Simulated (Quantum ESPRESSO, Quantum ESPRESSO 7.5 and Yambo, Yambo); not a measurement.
## PbSe (Clausthalite): G0W0 on several meshes in Yambo

Aim: the GW shift of PbSe (Clausthalite) against the k mesh.

Main program and level: Quantum ESPRESSO 7.5 and Yambo 5.3.0; PBE and many-body steps on it, plane waves.

## Step 1: Set-up

It takes space group Fm-3m (No. 225, cubic). Conventional cell: a = 6.121 Å, b = 6.121 Å, c = 6.121 Å, α = 90.00°, β = 90.00°, γ = 90.00°. Pb has 6 Se at 3.06 Å nearest. Nearest to Se lie 6 Pb at 3.06 Å. Farther neighbours and most contacts between anions are not listed.

The cell and positions come from the Crystallography Open Database and are kept as given unless a step says otherwise. Spin-orbit coupling is left out unless a step names it.

## Step 2: Empty states on the mesh, 4×4×4 mesh, 383 bands

This step: Quantum ESPRESSO 7.5; DFT, PBE, plane waves, norm-conserving pseudopotentials.

The sums over transitions need many empty states on a uniform mesh; this step solves for them.

File pw.in:

```
&control
  calculation = 'nscf'
  prefix = 'x'
  outdir = 'o'
  pseudo_dir = 'pseudo'
/
&system
  ibrav = 0
  nat = 2
  ntyp = 2
  ecutwfc = 78.0
  nbnd = 383
  force_symmorphic = .true.
/
&electrons
  conv_thr = 1e-9
  electron_maxstep = 80
  diago_full_acc = .true.
  diago_thr_init = 5e-6
/
ATOMIC_SPECIES
  Pb 207.2 Pb.upf
  Se 78.971 Se.upf
CELL_PARAMETERS angstrom
  -0.0000000000 3.0606500000 3.0606500000
  3.0606500000 -0.0000000000 3.0606500000
  3.0606500000 3.0606500000 -0.0000000000
ATOMIC_POSITIONS crystal
  Pb 0.0000000000 0.0000000000 0.0000000000
  Se 0.5000000000 0.5000000000 0.5000000000
K_POINTS automatic
  4 4 4 0 0 0
```

Run with:

```sh
$ OMP_NUM_THREADS=1 mpirun -n 4 pw.x -nk 4 -in pw.in > pw.out
```

Output:

```text
Program PWSCF v.7.5 starts

     This program is part of the open-source Quantum ESPRESSO suite
     for quantum simulation of materials; please cite
         "P. Giannozzi et al., J. Phys.:Condens. Matter 21 395502 (2009);
         "P. Giannozzi et al., J. Phys.:Condens. Matter 29 465901 (2017);
         "P. Giannozzi et al., J. Chem. Phys. 152 154105 (2020);
     in publications or presentations arising from this work. More details at

     Atomic positions and unit cell read from directory:
     o/x.save/

     Message from routine setup:
[...]
59.4865  59.7300  60.4103  60.4103  63.1718  63.9199  63.9199  64.0063
     [... 36 further rows ...]
   192.9141 192.9141 193.7723 193.7723 194.6135 194.6135 194.8289 194.8289
   195.0835 195.6265 196.1676 197.3130 199.3699 199.3699 199.9731

          k = 0.3536 0.0000 0.0000 (  4552 PWs)   bands (ev):

     [... further k-points ...]

     highest occupied, lowest unoccupied level (ev):     9.4902    9.7875

     XML data file, pseudopotentials, collected wavefunctions

=------------------------------------------------------------------------------=
   JOB DONE.
=------------------------------------------------------------------------------=
```

The job ended after 50 s (4 MPI ranks of Arm Neoverse V1, shared host; peak memory 0.84 GiB).

This step gave:

* gap: 0.2974 eV
* k of the valence top: 0, 0, -0.5
* k of the conduction bottom: 0, 0, -0.5
* least direct gap: 0.2974 eV
* k points computed: 8
* lowest point of the top converged band, above the valence top: 188.8940 eV

On this mesh the gap is 0.297 eV.

The density comes from a self-consistent run that is not shown.

## Step 3: Conversion and set-up

This step: Yambo 5.3.0; conversion and set-up on PBE, plane waves, norm-conserving pseudopotentials.

The states are converted to the many-body program's format and the q mesh is built.

Run with:

```sh
$ (cd o/x.save; p2y > p2y.log; mv SAVE ../..); yambo > setup.log
```

Output:

```text
 Yambo, version 5.3.0

 [02] CORE Variables Setup
 =========================

  [02.01] Unit cells
  ==================

  Cell kind             :  FCC
  Atoms in the cell     :  Pb  Se
  number of Pb atoms    :  1
  number of Se atoms    :  1

  List of atomic masses
  Mass of Pb    :  207.2000
  Mass of Se    :  78.97100

  List of atomic coordinates    : [cc]
  Pb1       :  0.000000  0.000000  0.000000  order 1
  Se1       :  5.783790  5.783790  5.783790  order 2

  Alat factors          :  5.783790  5.783790  5.783790 [a.u.]
  Direct lattice volume :  386.9614 [a.u.]
[...]
==========================================

 IBZ Q-points                                      :   8
 BZ  Q-points                                      :   64

 K/Q-points units:
 rlu = crystal or reduced units; cc = cartesian coordinates; iku = interal k-units

 Q [1]          [rlu]:  0.000000  0.000000  0.000000
 Q [2]          [rlu]: -0.51579E-17 -0.51579E-17  0.25000
 Q [3]          [rlu]:  0.10316E-16  0.10316E-16 -0.50000
[...]
Q [7]          [rlu]: -0.18607E-16 -0.50000     -0.50000
 Q [8]          [rlu]:  0.250000 -0.500000 -0.250000

  [03.01] X indexes
  =================

   [03.01.01] Sigma indexes
   ========================

 [06] Game Over & Game summary
```

## Step 4: 4×4×4

Now the one-shot GW correction: screening in the RPA, then the self-energy of the levels asked for.

This step: G0W0 on PBE, plane waves, norm-conserving pseudopotentials.

File gw2.in:

```
HF_and_locXC
gw0
dyson
ppa
em1d
rim_cut
RandQpts= 1000000
RandGvec= 1 RL
EXXRLvcs= 78 Ry
VXCRLvcs= 312 Ry
Chimod= "HARTREE"
% BndsRnXp
 1 | 165 |
%
NGsBlkXp= 10.5 Ry
% LongDrXp
 1 | 1 | 1 |
%
% GbndRnge
 1 | 165 |
%
DysSolver= "n"
ExtendOut
PPAPntXp= 27.21138 eV
% QPkrange
 3 | 3 | 14 | 17 |
 1 | 1 | 14 | 17 |
%
```

Run with:

```sh
$ OMP_NUM_THREADS=1 mpirun -n 4 yambo -F gw2.in -J gw2 -C gw2 > gw2.log
```

Output:

```text
 Yambo, version 5.3.0

 [02] CORE Variables Setup
 =========================

  [... cell, symmetries and grids as in the set-up ...]

  [02.05] Energies & Occupations
  ==============================

  [X] === General ===
  [X] Electronic Temperature                        :  0.000000  0.000000 [eV K]
  [X] Bosonic    Temperature                        :  0.000000  0.000000 [eV K]
  [X] Finite Temperature mode                       : no
  [X] El. density                                   :  0.52318E+24 [cm-3]
  [X] Fermi Level                                   :  9.490181 [eV]

  [X] === Gaps and Widths ===
  [X] Conduction Band Min                           :  0.297358 [eV]
  [X] Valence Band Max                              :  0.000000 [eV]
  [X] Filled Bands                                  :  15
  [X] Empty Bands                                   :    16   383
  [X] Direct Gap                                    :  0.297358 [eV]
  [X] Direct Gap localized at k                     :  3
  [X] Indirect Gap                                  :  0.297358 [eV]
  [X] Indirect Gap between kpts                     :  3  3
  [X] Last valence band width                       :  3.228433 [eV]
  [X] 1st conduction band width                     :  4.417936 [eV]

 [03] Transferred momenta grid and indexing
 ==========================================

 IBZ Q-points                                      :   8
 BZ  Q-points                                      :   64

 K/Q-points units:
 rlu = crystal or reduced units; cc = cartesian coordinates; iku = interal k-units

 Q [1]          [rlu]:  0.000000  0.000000  0.000000
 Q [2]          [rlu]: -0.51579E-17 -0.51579E-17  0.25000
 Q [3]          [rlu]:  0.10316E-16  0.10316E-16 -0.50000
 Q [4]          [rlu]:  0.93036E-17  0.25000      0.25000
 Q [5]          [rlu]:  0.22598E-16  0.25000      0.50000
 Q [6]          [rlu]:  0.10316E-16  0.25000     -0.25000
 Q [7]          [rlu]: -0.18607E-16 -0.50000     -0.50000
 Q [8]          [rlu]:  0.250000 -0.500000 -0.250000

 [04] Coloumb potential Random Integration (RIM)
 ===============================================

  [04.01] RIM initialization
  ==========================

  * Diagonal components only detected *

  8 x (sBL volume)        :  0.080128 [a.u.]
  sBZ random points       :  1000000
  Points outside the sBZ  :   7987327
  RL volume               :  0.641021 [a.u.]
  Integrated volume       :  0.642038 [a.u.]

  [04.02] RIM integrals
  =====================

  Gamma point sphere radius             :  0.078201 [a.u.]
  Points outside the sphere             :   799513
  [Int_sBZ(q=0) 1/q^2]*(Vol_sBZ)^(-1/3) =:  7.764325
                                 should be <:  7.795600

  Summary of Coulomb integrals for non-metallic bands |Q|[au] RIM/Bare

  Q [1] 0.100000E-4 0.995988 * Q [2] 0.235200 1.066323
  Q [4] 0.271586 1.065367 * Q [6] 0.384081 1.027419
  Q [5] 0.450374 1.020609 * Q [3] 0.470401 1.018019
  Q [7] 0.543172 1.014680 * Q [8] 0.607285 1.011727

 [WARNING] [Xp] User bands 1-165 break level degeneracy

 [05] Dipoles
 ============

  [05.01] Setup: observables and procedures
  =========================================

 [06] Dynamic Dielectric Matrix (PPA)
 ====================================

 [WR./gw2//ndb.pp]---------------------------------------------------------------
  Brillouin Zone Q/K grids (IBZ/BZ)                :    8   64    8   64
  RL vectors                                       :   5577 [WF]
  Coulomb cutoff potential                         : none
  Electronic Temperature                           :  0.000000 [K]
  Bosonic    Temperature                           :  0.000000 [K]
  PPA    diel. fun.  energies                      : Perdew, Burke & Ernzerhof(X)+Perdew, Burke & Ernzerhof(C)
  wavefunctions                                    : Perdew, Burke & Ernzerhof(X)+Perdew, Burke & Ernzerhof(C)
  Global Gauge                                     : length
  X matrix size                                    :  229
  X band range                                     :    1  165
  X e/h energy range                               : -1.000000 -1.000000 [eV]
  X Time ordering                                  : R
  X Hxc Kernel                                     : HARTREE
  X Drude frequency                                :  0.000000  0.000000
  X poles                                          :  100.0000 [o/o]
  RL vectors in the sum                            :   5577
  [r,Vnl] included                                 : yes
  Field direction                                  :  0.577350E-5  0.577350E-5  0.577350E-5
  BZ energy Double Grid                            : no
  BZ energy DbGd points                            : 0
  BZ Q point size factor                           : -1.000000
  X Optical Averaged directions                    : none

 [07] Local Exchange-Correlation + Non-Local Fock
 ================================================

 [VXC] Plane waves :   35845
 [EXS] Plane waves :   4621

 QP @ state[ 1 ] K range:  1  1
 QP @ state[ 1 ] b range:  14  17
 QP @ state[ 2 ] K range:  3  3
 QP @ state[ 2 ] b range:  14  17

 [xc] Functional : Perdew, Burke & Ernzerhof(X)+Perdew, Burke & Ernzerhof(C)
 [xc] LIBXC used to calculate xc functional
  PP Number of Atomic Species                      :  2
  NLCC RL compoments                               :   35845
  PP Number of Atomic Species                      :  2
  NLCC RL compoments                               :   35845

 [xc] E_xc :  -19.08799 [Ha]
      E_xc :  -38.17599 [Ry]

  Local XC kind (lXC) : Perdew, Burke & Ernzerhof(X)+Perdew, Burke & Ernzerhof(C)
  Non-Local XC kind (nlXC) : Hartree-Fock

  Corrections @ K [1] :  [eV]
 <14|nlXC|14> = -16.43774 -0.37849E-18 <14|lXC|14> = -12.86988  0.23602E-16
 <15|nlXC|15> = -16.43782 -0.13833E-16 <15|lXC|15> = -12.86988 -0.18074E-22
 <16|nlXC|16> = -7.696188  0.14896E-17 <16|lXC|16> = -11.27096  0.14141E-22
 <17|nlXC|17> = -7.696511  0.22392E-18 <17|lXC|17> = -11.27096 -0.50010E-22

  Corrections @ K [3] :  [eV]
 <14|nlXC|14> = -16.47740  0.62012E-17 <14|lXC|14> = -13.26468 -0.28323E-15
 <15|nlXC|15> = -15.67750 -0.85438E-17 <15|lXC|15> = -13.74334  0.14659E-15
 <16|nlXC|16> = -7.482055 -0.13689E-17 <16|lXC|16> = -9.980298 -0.14161E-15
 <17|nlXC|17> = -7.550706 -0.30061E-17 <17|lXC|17> = -10.23808 -0.11801E-15

 [08] Dyson equation: Newton solver
 ==================================

  [08.01] G0W0 (W PPA)
  ====================

  [  GW  ] Bands range     :    1  165
  [GW/PPA] G damping       :  0.100000 [eV]

  QP @ state[ 1 ] K range:  1  1
  QP @ state[ 1 ] b range:  14  17
  QP @ state[ 2 ] K range:  3  3
  QP @ state[ 2 ] b range:  14  17

   Sc/G bands                                       :    1  165
   Sc/G damping                                     :  0.100000 ev
   Sc bands terminator                              : no
   Sx RL components                                 :   4621

   QP @ state[ 1 ] K range                          :  1  1
   QP @ state[ 1 ] b range                          :  14  17
   QP @ state[ 2 ] K range                          :  3  3
   QP @ state[ 2 ] b range                          :  14  17
   GF energies kind                                 : Perdew, Burke & Ernzerhof(X)+Perdew, Burke & Ernzerhof(C)
   GF WF`s kind                                     : Perdew, Burke & Ernzerhof(X)+Perdew, Burke & Ernzerhof(C)
   Xs energies kind                                 : Perdew, Burke & Ernzerhof(X)+Perdew, Burke & Ernzerhof(C)
   Xs WF`s kind                                     : Perdew, Burke & Ernzerhof(X)+Perdew, Burke & Ernzerhof(C)

 [11] Game Over & Game summary
```

Numbers from this step:

| Quantity | Value |
| --- | --- |
| G0W0 gap on the points computed | 0.7300 eV |
| starting gap on the mesh | 0.2974 eV |
| k of the valence top | 0, 0, -0.5 |
| k of the conduction bottom | 0, 0, -0.5 |
| least direct G0W0 gap on the computed points | 0.7300 eV |
| Z at the valence top | 0.7943 |
| Z at the conduction bottom | 0.8087 |

The gap on the mesh goes from 0.30 eV to 0.73 eV, a correction of +0.43 eV.

## Step 5: Empty states on the mesh, 2×2×2 mesh, 165 bands

This step: Quantum ESPRESSO 7.5; DFT, PBE, plane waves, norm-conserving pseudopotentials.

pw.in, as its differences from that of step 2:

```diff
@@ -11,3 +11,3 @@
   ecutwfc = 78.0
-  nbnd = 383
+  nbnd = 165
   force_symmorphic = .true.
@@ -31,2 +31,2 @@
 K_POINTS automatic
-  4 4 4 0 0 0
+  2 2 2 0 0 0
```

Run with:

```sh
$ OMP_NUM_THREADS=1 mpirun -n 4 pw.x -nk 4 -in pw.in > pw.out
```

Output:

```text
[banner, memory and clock lines left out]
Program PWSCF v.7.5 starts

     Atomic positions and unit cell read from directory:
     o/x.save/

     Message from routine setup:
     using ibrav=0 with symmetry is DISCOURAGED, use correct ibrav instead

     Message from routine divide_et_impera:
     suboptimal parallelization: some nodes have no k-points

     G-vector sticks info

     bravais-lattice index     =            0
     lattice parameter (alat)  =       8.1795  a.u.
     unit-cell volume          =     386.9614 (a.u.)^3
     number of atoms/cell      =            2
[...]
106.7347 107.2557 107.2557 107.2557 111.3475

          k =-0.3536-0.3536 0.3536 (  4476 PWs)   bands (ev):

[...]
[... 9 further rows ...]
[...]
107.6948 107.6948 108.3857 108.3857 109.5151

          k =-0.7071 0.0000 0.0000 (  4456 PWs)   bands (ev):

[...]
59.6602  59.8600  62.5222  62.5222  63.3868  65.0730  66.1002  66.4961
     [... 9 further rows ...]
   107.0676 107.2167 107.4575 107.5351 107.7908 108.1477 108.1477 108.3816
   109.6824 109.6824 109.6827 110.2753 110.8380

     highest occupied, lowest unoccupied level (ev):     9.4902    9.7875

     XML data file, pseudopotentials, collected wavefunctions
```

The job ended after 7.5 s (4 MPI ranks; peak memory 0.39 GiB).

This step gave:

```
gap                                                           : 0.2974 eV
k of the valence top                                          : 0, 0, -0.5
k of the conduction bottom                                    : 0, 0, -0.5
least direct gap                                              : 0.2974 eV
k points computed                                             : 3
lowest point of the top converged band, above the valence top : 100.0249 eV
```

On this mesh the gap is 0.297 eV.

## Step 6: Conversion and set-up

This step: Yambo 5.3.0; conversion and set-up on PBE, plane waves, norm-conserving pseudopotentials.

Run with:

```sh
$ (cd o/x.save; p2y > p2y.log; mv SAVE ../..); yambo > setup.log
```

Output:

```text
 Yambo, version 5.3.0

 [02] CORE Variables Setup
 =========================

  [02.01] Unit cells
  ==================

  Cell kind             :  FCC
  Atoms in the cell     :  Pb  Se
  number of Pb atoms    :  1
  number of Se atoms    :  1

  List of atomic masses
  Mass of Pb    :  207.2000
  Mass of Se    :  78.97100

  List of atomic coordinates    : [cc]
  Pb1       :  0.000000  0.000000  0.000000  order 1
  Se1       :  5.783790  5.783790  5.783790  order 2

  Alat factors          :  5.783790  5.783790  5.783790 [a.u.]
  Direct lattice volume :  386.9614 [a.u.]
[...]
0.000000  0.000000  0.000000  0.000000  0.000000  0.000000  0.000000  0.000000

 [03] Transferred momenta grid and indexing
 ==========================================

 IBZ Q-points                                      :  3
 BZ  Q-points                                      :   8

 K/Q-points units:
 rlu = crystal or reduced units; cc = cartesian coordinates; iku = interal k-units

 Q [1]          [rlu]:  0.000000  0.000000  0.000000
 Q [2]          [rlu]:  0.10316E-16  0.10316E-16 -0.50000
 Q [3]          [rlu]: -0.18607E-16 -0.50000     -0.50000

  [03.01] X indexes
  =================

   [03.01.01] Sigma indexes
   ========================

 [06] Game Over & Game summary
```

(Continued in part 2 of 2.)

[Paths, hosts, dates, memory and timing lines, banners, echoed tables and standing remarks are left out of the program output.]

[Logs are printed without paths, hosts, clocks, repeated set-up lines and the standing remarks that a program may print on its own settings, such as how far it seeks lower states.]

[Runs of the session that timed out or met a known fault of the program may be left out.]

[Hosts, paths, dates, database ids (printed as entryN), source tags and the programs' standing remarks are cut or masked in the printed files.]
